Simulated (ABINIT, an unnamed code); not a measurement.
# P2Ru (Pnnm): one start, several treatments of the self-energy

Wanted: the gap of P2Ru (Pnnm) under several approximations, with cost.

Calculated with ABINIT 10.8.3; LDA and many-body steps on it, plane waves.

## (1) The structure

The structure is orthorhombic, space group Pnnm (No. 58). Conventional cell: a = 5.117 Å, b = 5.891 Å, c = 2.871 Å, α = 90.00°, β = 90.00°, γ = 90.00°. Nearest to P lie 1 P at 2.23 Å and 3 Ru at 2.35 to 2.37 Å. Ru has 6 P at 2.35 to 2.37 Å nearest. Farther neighbours are not listed.

As a file:

```cif
data_structure
_symmetry_space_group_name_H-M 'P 1'
_symmetry_Int_Tables_number 1
_cell_length_a 5.1169
_cell_length_b 5.8915
_cell_length_c 2.8709
_cell_angle_alpha 90.000
_cell_angle_beta 90.000
_cell_angle_gamma 90.000
_cell_volume 86.55
loop_
_atom_site_label
_atom_site_type_symbol
_atom_site_fract_x
_atom_site_fract_y
_atom_site_fract_z
_atom_site_occupancy
P1 P 0.16170 0.37270 0.00000 1
P2 P 0.83830 0.62730 0.00000 1
P3 P 0.66170 0.12730 0.50000 1
P4 P 0.33830 0.87270 0.50000 1
Ru5 Ru 0.00000 0.00000 0.00000 1
Ru6 Ru 0.50000 0.50000 0.50000 1
```

The cell and positions come from the Crystallography Open Database and are kept as given unless a step says otherwise.

## (2) Empty states on the mesh, 4×2×4 mesh, 447 bands

This step: ABINIT 10.8.3; DFT, LDA, plane waves, norm-conserving pseudopotentials.

The sums over transitions need many empty states on a uniform mesh; this step solves for them.

run.abi

```
acell 3*1.0 Angstrom
rprim 
  5.116900000000 0.000000000000 0.000000000000
  0.000000000000 5.891500000000 0.000000000000
  0.000000000000 0.000000000000 2.870900000000
ntypat 2
znucl 15 44
natom 6
typat 1 1 1 1 2 2
xred 
  0.161700000000 0.372700000000 0.000000000000
  0.838300000000 0.627300000000 0.000000000000
  0.661700000000 0.127300000000 0.500000000000
  0.338300000000 0.872700000000 0.500000000000
  0.000000000000 0.000000000000 0.000000000000
  0.500000000000 0.500000000000 0.500000000000
pp_dirpath "pseudos"
pseudos "P.upf, Ru.upf"
ecut 40
ngkpt 4 2 4
nshiftk 1
shiftk 0 0 0
kptopt 1
chksymbreak 0
iscf -2
irdden 1
istwfk *1
nband 447
nbdbuf 40
tolwfr 1e-09
nstep 60
prtvol 0
indata_prefix "in"
outdata_prefix "out"
tmpdata_prefix "tmp"
```

On the command line:

```console
$ OMP_NUM_THREADS=1 mpirun -n 16 abinit run.abi > log
```

Numbers of over 12 decimals in the logs are rounded to 6 here.

Output:

```text
.Version 10.8.3 of ABINIT. v10.8.2 released Aug 2026.

 Symmetries : space group Pn n m (# 58); Bravais oP (primitive ortho.)
[... echo of the input left out ...]
== DATASET  1 ==================================================================
-   mpi_nproc: 16, omp_nthreads: 1 (-1 if OMP is not activated)
-    --> not optimal distribution: autoparal keyword recommended in input file <--

--- !DatasetInfo
iteration_state: {dtset: 1, }
dimensions: {natom: 6, nkpt: 18, mband: 447, nsppol: 1, nspinor: 1, nspden: 1, mpw: 7104, }
cutoff_energies: {ecut:  40.0, pawecutdg:  -1.0, }
[...]
5.79848    5.80156    5.80304    5.80482    5.82078    5.82485    5.83085    5.83151
   5.84063    5.84535    5.85720    5.86755    5.87869    5.88330    5.88421    5.88658
   5.89022    5.92273    5.92417    5.92632    5.92934    5.94131    5.97159
 prteigrs : prtvol=0 or 1, do not print more k-points.

== END DATASET(S) ==============================================================
================================================================================

 -outvars: echo values of variables after computation  --------
            nband         447
             nkpt          18
          spgroup          58
 [... the other variables as echoed above ...]

 Calculation completed.
```

Run time: 6.4 min. Hardware: 16 MPI ranks of Arm Neoverse V2, shared host; peak memory 2 GiB.

This step gave:

* gap: 0.4607 eV
* k of the valence top: 0, 0.5, 0.5
* k of the conduction bottom: 0, 0, 0.25
* least direct gap: 1.336 eV
* k points computed: 18
* lowest point of the top converged band, above the valence top: 138.2085 eV

On this mesh the gap is 0.461 eV.

The density comes from a self-consistent run that is not shown.

## (3) Screening, 4×2×4 mesh, 181 bands, screening to 176.9 eV

The RPA dielectric matrix is built and inverted for each q.

This step: RPA screening on LDA, plane waves, norm-conserving pseudopotentials.

Edit run.abi of step 2 so:

```diff
@@ -24,10 +24,11 @@
 chksymbreak 0
-iscf -2
-irdden 1
 istwfk *1
-nband 447
-nbdbuf 40
-tolwfr 1e-09
-nstep 60
-prtvol 0
+occopt 1
+irdwfk 1
+optdriver 3
+nband 181
+ecuteps 6.5
+inclvkb 2
+awtr 1
+symchi 1
 indata_prefix "in"
```

Output:

```text
.Version 10.8.3 of ABINIT. v10.8.2 released Aug 2026.

 Symmetries : space group Pn n m (# 58); Bravais oP (primitive ortho.)
[... echo of the input left out ...]
== DATASET  1 ==================================================================
-   mpi_nproc: 16, omp_nthreads: 1 (-1 if OMP is not activated)

--- !DatasetInfo
iteration_state: {dtset: 1, }
dimensions: {natom: 6, nkpt: 18, mband: 181, nsppol: 1, nspinor: 1, nspden: 1, mpw: 7104, }
cutoff_energies: {ecut:  40.0, pawecutdg:  -1.0, }
electrons: {nelect:   5.20000000E+01, charge:   0.00000000E+00, occopt:   1.00000000E+00, tsmear:   1.00000000E-02, }

 SCREENING: Calculation of the susceptibility and dielectric matrices

 Based on a program developped by R.W. Godby, V. Olevano, G. Onida, and L. Reining.
 Incorporated in ABINIT by V. Olevano, G.-M. Rignanese, and M. Torrent.
.Using double precision arithmetic ; gwpc =  8

[... cell and pseudopotentials left out ...]
--------------------------------------------------------------------------------

 ==== K-mesh for the wavefunctions ====
 Number of points in the irreducible wedge :    18
[... list of points left out ...]
 Together with  8 symmetry operations and time-reversal symmetry
 yields    32 points in the full Brillouin Zone.

 ==== Q-mesh for the screening function ====
 Number of points in the irreducible wedge :    18
[... list of points left out ...]
 Together with  8 symmetry operations and time-reversal symmetry
 yields    32 points in the full Brillouin Zone.

 setmesh: FFT mesh size selected  =    48x   54x   30
          total number of points  =        77760

 vcoul_init : cutoff-mode = AUXILIARY_FUNCTION
 q-points for optical limit:   1
     1)      0.000010    0.000020    0.000030

- screening: taking advantage of time-reversal symmetry
- Maximum band index for partially occupied states nbvw = 26
- Remaining bands to be divided among processors   nbcw = 155
- Number of bands treated by each node ~9

 Number of electrons calculated from density =   52.0000; Expected =   52.0000
 average of density, n =  0.089034
 r_s =    1.3893
 omega_plasma =   28.7828 [eV]

 calculating chi0 at frequencies [eV] :
  1    0.000000E+00    0.000000E+00
  2    0.000000E+00    2.878283E+01

--------------------------------------------------------------------------------
  q-point number  1        q = ( 0.000000, 0.000000, 0.000000) [r.l.u.]
--------------------------------------------------------------------------------
[... chi0 elements left out ...]
 For q-point:  0.000010 0.000020 0.000030
  dielectric constant =  14.6052
  dielectric constant without local fields =  15.4881

  Average fulfillment of the sum rule on Im[epsilon] for q-point    1 :     73.83  [%]
[... wings left out ...]
  q-point number  2        q = ( 0.250000, 0.000000, 0.000000) [r.l.u.]
--------------------------------------------------------------------------------
[... chi0 elements left out ...]
  Average fulfillment of the sum rule on Im[epsilon] for q-point    2 :     82.69  [%]

 [... 16 further q-points ...]
```

Elapsed: 3.8 min, on 16 MPI ranks; peak memory 15 GiB; 61 min of CPU time.

This step gave:

```yaml
eps_infinity_with_local_fields_on_this_mesh_along_the_program_s_q_direction: 14.61
the_same_without_local_fields: 15.49
plasma_frequency: 28.78 eV
plane_waves_in_the_screening_matrix: 449
```

Local fields lower ε∞ by 6 %. On a Γ-centred mesh this coarse the value itself is usually too large, while a short band sum pulls it down.

## (4) G0W0, Godby-Needs plasmon pole

The self-energy is evaluated for the states that the input lists, and the levels follow from it, in one-shot runs by the linearised quasiparticle equation.

This step: G0W0 on LDA, plane waves, norm-conserving pseudopotentials.

Edit run.abi of step 3 so:

```diff
@@ -27,8 +27,19 @@
 irdwfk 1
-optdriver 3
+optdriver 4
 nband 181
+gwcalctyp 0
+ecutsigx 40
+symsigma 1
+nkptgw 3
+kptgw 
+  0.0000000000 0.5000000000 0.5000000000
+  0.0000000000 0.0000000000 0.2500000000
+  0.0000000000 0.0000000000 0.0000000000
+bdgw 
+  25 28
+  25 28
+  25 28
 ecuteps 6.5
-inclvkb 2
-awtr 1
-symchi 1
+irdscr 1
+ppmodel 1
 indata_prefix "in"
```

Output:

```text
.Version 10.8.3 of ABINIT. v10.8.2 released Aug 2026.

 Symmetries : space group Pn n m (# 58); Bravais oP (primitive ortho.)
[... echo of the input left out ...]
== DATASET  1 ==================================================================
-   mpi_nproc: 16, omp_nthreads: 1 (-1 if OMP is not activated)

--- !DatasetInfo
iteration_state: {dtset: 1, }
dimensions: {natom: 6, nkpt: 18, mband: 181, nsppol: 1, nspinor: 1, nspden: 1, mpw: 7104, }
cutoff_energies: {ecut:  40.0, pawecutdg:  -1.0, }
electrons: {nelect:   5.20000000E+01, charge:   0.00000000E+00, occopt:   1.00000000E+00, tsmear:   1.00000000E-02, }

 SIGMA: Calculation of the GW corrections

 Based on a program developped by R.W. Godby, V. Olevano, G. Onida, and L. Reining.
 Incorporated in ABINIT by V. Olevano, G.-M. Rignanese, and M. Torrent.
.Using double precision arithmetic ; gwpc =  8

[... cell and pseudopotentials left out ...]
--------------------------------------------------------------------------------

 ==== K-mesh for the wavefunctions ====
 Number of points in the irreducible wedge :    18
[... list of points left out ...]
 Together with  8 symmetry operations and time-reversal symmetry
 yields    32 points in the full Brillouin Zone.

 ==== Q-mesh for screening function ====
 Number of points in the irreducible wedge :    18
[... list of points left out ...]
 Together with  8 symmetry operations and time-reversal symmetry
 yields    32 points in the full Brillouin Zone.

 vcoul_init : cutoff-mode = AUXILIARY_FUNCTION
 q-points for optical limit:   1
     1)      0.000010    0.000020    0.000030
 setmesh: FFT mesh size selected  =    60x   64x   32
          total number of points  =       122880

 Number of electrons calculated from density =   52.0000; Expected =   52.0000
 average of density, n =  0.089034
 r_s =    1.3893
 omega_plasma =   28.7828 [eV]

 === KS Band Gaps ===
  >>>> For spin  1
   Minimum direct gap =   1.3356 [eV], located at k-point      :   0.0000  0.5000  0.5000
   Fundamental gap    =   0.4606 [eV], Top of valence bands at :   0.0000  0.5000  0.5000
                                       Bottom of conduction at :   0.0000  0.0000  0.2500
 SIGMA fundamental parameters:
 PLASMON POLE MODEL  1
 number of plane-waves for SigmaX                 7043
 number of plane-waves for SigmaC and W            449
 number of plane-waves for wavefunctions          7043
 number of bands                                   181
 number of independent spin polarizations            1
 number of spinorial components                      1
 number of k-points in IBZ                          18
 number of q-points in IBZ                          18
 number of symmetry operations                       8
 number of k-points in BZ                           32
 number of q-points in BZ                           32
 number of frequencies for dSigma/dE                 9
 frequency step for dSigma/dE [eV]                0.25
 number of omega for Sigma on real axis              0
 max omega for Sigma on real axis  [eV]           0.00
 zcut for avoiding poles [eV]                     0.10

 EPSILON^-1 parameters (SCR file):
 dimension of the eps^-1 matrix on file            449
 dimension of the eps^-1 matrix used               449
 number of plane-waves for wavefunctions          7043
 number of bands                                   181
 number of q-points in IBZ                          18
 number of frequencies                               2
 number of real frequencies                          1
 number of imag frequencies                          1

 matrix elements of self-energy operator (all in [eV])

 Perturbative Calculation

--- !SelfEnergy_ee
iteration_state: {dtset: 1, }
kpoint     : [   0.000,    0.500,    0.500, ]
spin       : 1
KS_gap     :    1.336
QP_gap     :    2.464
Delta_QP_KS:    1.128
data: !SigmaeeData |
     Band     E0 <VxcDFT>   SigX SigC(E0)      Z dSigC/dE  Sig(E)    E-E0       E
       25  10.503 -13.249 -14.822   1.235   0.797  -0.255 -13.518  -0.269  10.234
       26  10.503 -13.249 -14.822   1.235   0.797  -0.255 -13.518  -0.269  10.234
       27  11.838 -19.937 -15.807  -3.016   0.772  -0.295 -19.078   0.860  12.698
       28  11.838 -19.937 -15.807  -3.016   0.772  -0.295 -19.078   0.860  12.698

--- !SelfEnergy_ee
iteration_state: {dtset: 1, }
kpoint     : [   0.000,    0.000,    0.250, ]
spin       : 1
KS_gap     :    1.342
QP_gap     :    2.030
Delta_QP_KS:    0.688
data: !SigmaeeData |
     Band     E0 <VxcDFT>   SigX SigC(E0)      Z dSigC/dE  Sig(E)    E-E0       E
       25   9.444 -16.029 -17.715   1.930   0.786  -0.272 -15.837   0.191   9.635
       26   9.621 -14.830 -16.920   2.035   0.786  -0.273 -14.873  -0.043   9.577
[...]
--- !SelfEnergy_ee
iteration_state: {dtset: 1, }
kpoint     : [   0.000,    0.000,    0.000, ]
spin       : 1
KS_gap     :    1.832
QP_gap     :    1.317
Delta_QP_KS:   -0.515
data: !SigmaeeData |
     Band     E0 <VxcDFT>   SigX SigC(E0)      Z dSigC/dE  Sig(E)    E-E0       E
[...]
26  10.237 -20.759 -24.117   4.073   0.765  -0.308 -20.212   0.547  10.784
       27  12.069 -12.396  -8.812  -3.544   0.792  -0.263 -12.365   0.032  12.100
       28  13.580 -12.538  -8.136  -4.343   0.785  -0.274 -12.492   0.046  13.626

== END DATASET(S) ==============================================================
================================================================================

 -outvars: echo values of variables after computation  --------
           etotal      0.0000000000E+00
            nband         181
             nkpt          18
          spgroup          58
 [... the other variables as echoed above ...]

 Calculation completed.
```

The job ended after 28 s (16 MPI ranks; peak memory 9.4 GiB; 7.5 min of CPU time).

This step gave:

```yaml
g0w0_gap_on_the_points_computed: 0.8230 eV
starting_gap_on_the_mesh: 0.4607 eV
k_of_the_valence_top: 0, 0, 0
k_of_the_conduction_bottom: 0, 0, 0.25
z_at_the_valence_top: 0.765
z_at_the_conduction_bottom: 0.778
least_direct_g0w0_gap_on_the_computed_points: 1.316 eV
```

The gap on the mesh goes from 0.46 eV to 0.82 eV, a correction of +0.36 eV.

## (5) G0W0, Hybertsen-Louie plasmon pole

Edit run.abi of step 4 so:

```diff
@@ -43,3 +43,3 @@
 irdscr 1
-ppmodel 1
+ppmodel 2
 indata_prefix "in"
```

Output:

```text
.Version 10.8.3 of ABINIT. v10.8.2 released Aug 2026.

 Symmetries : space group Pn n m (# 58); Bravais oP (primitive ortho.)
[... echo of the input left out ...]
== DATASET  1 ==================================================================
-   mpi_nproc: 16, omp_nthreads: 1 (-1 if OMP is not activated)

--- !DatasetInfo
iteration_state: {dtset: 1, }
dimensions: {natom: 6, nkpt: 18, mband: 181, nsppol: 1, nspinor: 1, nspden: 1, mpw: 7104, }
cutoff_energies: {ecut:  40.0, pawecutdg:  -1.0, }
electrons: {nelect:   5.20000000E+01, charge:   0.00000000E+00, occopt:   1.00000000E+00, tsmear:   1.00000000E-02, }

 SIGMA: Calculation of the GW corrections

 Based on a program developped by R.W. Godby, V. Olevano, G. Onida, and L. Reining.
 Incorporated in ABINIT by V. Olevano, G.-M. Rignanese, and M. Torrent.
.Using double precision arithmetic ; gwpc =  8

[... cell and pseudopotentials left out ...]
--------------------------------------------------------------------------------

 ==== K-mesh for the wavefunctions ====
 Number of points in the irreducible wedge :    18
[... list of points left out ...]
 Together with  8 symmetry operations and time-reversal symmetry
 yields    32 points in the full Brillouin Zone.

 ==== Q-mesh for screening function ====
 Number of points in the irreducible wedge :    18
[... list of points left out ...]
 Together with  8 symmetry operations and time-reversal symmetry
 yields    32 points in the full Brillouin Zone.

 vcoul_init : cutoff-mode = AUXILIARY_FUNCTION
 q-points for optical limit:   1
     1)      0.000010    0.000020    0.000030
 setmesh: FFT mesh size selected  =    60x   64x   32
          total number of points  =       122880

 Number of electrons calculated from density =   52.0000; Expected =   52.0000
[...]
number of plane-waves for wavefunctions          7043
 number of bands                                   181
 number of q-points in IBZ                          18
 number of frequencies                               2
 number of real frequencies                          1
 number of imag frequencies                          1

 matrix elements of self-energy operator (all in [eV])

 Perturbative Calculation

--- !SelfEnergy_ee
iteration_state: {dtset: 1, }
kpoint     : [   0.000,    0.500,    0.500, ]
spin       : 1
KS_gap     :    1.336
QP_gap     :    2.719
Delta_QP_KS:    1.383
data: !SigmaeeData |
     Band     E0 <VxcDFT>   SigX SigC(E0)      Z dSigC/dE  Sig(E)    E-E0       E
       25  10.503 -13.249 -14.822   0.901   0.832  -0.202 -13.808  -0.558   9.944
       26  10.503 -13.249 -14.822   0.901   0.832  -0.202 -13.808  -0.558   9.944
       27  11.838 -19.937 -15.807  -3.130   0.824  -0.213 -19.113   0.824  12.663
[...]
--- !SelfEnergy_ee
iteration_state: {dtset: 1, }
kpoint     : [   0.000,    0.000,    0.250, ]
spin       : 1
KS_gap     :    1.342
QP_gap     :    2.192
Delta_QP_KS:    0.850
data: !SigmaeeData |
     Band     E0 <VxcDFT>   SigX SigC(E0)      Z dSigC/dE  Sig(E)    E-E0       E
[...]
--- !SelfEnergy_ee
iteration_state: {dtset: 1, }
kpoint     : [   0.000,    0.000,    0.000, ]
spin       : 1
KS_gap     :    1.832
QP_gap     :    1.361
Delta_QP_KS:   -0.471
data: !SigmaeeData |
     Band     E0 <VxcDFT>   SigX SigC(E0)      Z dSigC/dE  Sig(E)    E-E0       E
[...]
27  12.069 -12.396  -8.812  -3.829   0.829  -0.207 -12.599  -0.203  11.866
       28  13.580 -12.538  -8.136  -4.588   0.824  -0.214 -12.691  -0.153  13.427

== END DATASET(S) ==============================================================
================================================================================

 -outvars: echo values of variables after computation  --------
           etotal      0.0000000000E+00
            nband         181
             nkpt          18
          spgroup          58
 [... the other variables as echoed above ...]

 Calculation completed.
```

Run time: 27 s. Hardware: 16 MPI ranks; peak memory 8.6 GiB.

Numbers from this step:

```
G0W0 gap on the points computed              : 0.9630 eV
starting gap on the mesh                     : 0.4607 eV
k of the valence top                         : 0, 0, 0
k of the conduction bottom                   : 0, 0, 0.25
Z at the valence top                         : 0.82
Z at the conduction bottom                   : 0.827
least direct G0W0 gap on the computed points : 1.361 eV
```

Against G0W0 in ABINIT (4×2×4 mesh, 181 bands, screening to 176.9 eV, Godby-Needs plasmon pole), the gap moves by +0.140 eV.

[end of part 1 of 2]

[Paths, hosts, dates, memory and timing lines, banners, echoed tables and standing remarks are left out of the program output.]

[Logs are printed without paths, hosts, clocks, repeated set-up lines and the standing remarks that a program may print on its own settings, such as how far it seeks lower states.]

[Runs of the session that timed out or met a known fault of the program may be left out.]

[Hosts, paths, dates, database ids (printed as entryN), source tags and the programs' standing remarks are cut or masked in the printed files.]

[G0W0 gaps are taken among the corrected bands and points alone; a level outside them can change the order at an edge.]

[Where the unnamed code stands beside ABINIT at settings called matched, ABINIT's density can come from a denser mesh and the files from another edition; pairs whose starting gaps differed by over 0.03 eV were left out, so agreement reads better than it is.]
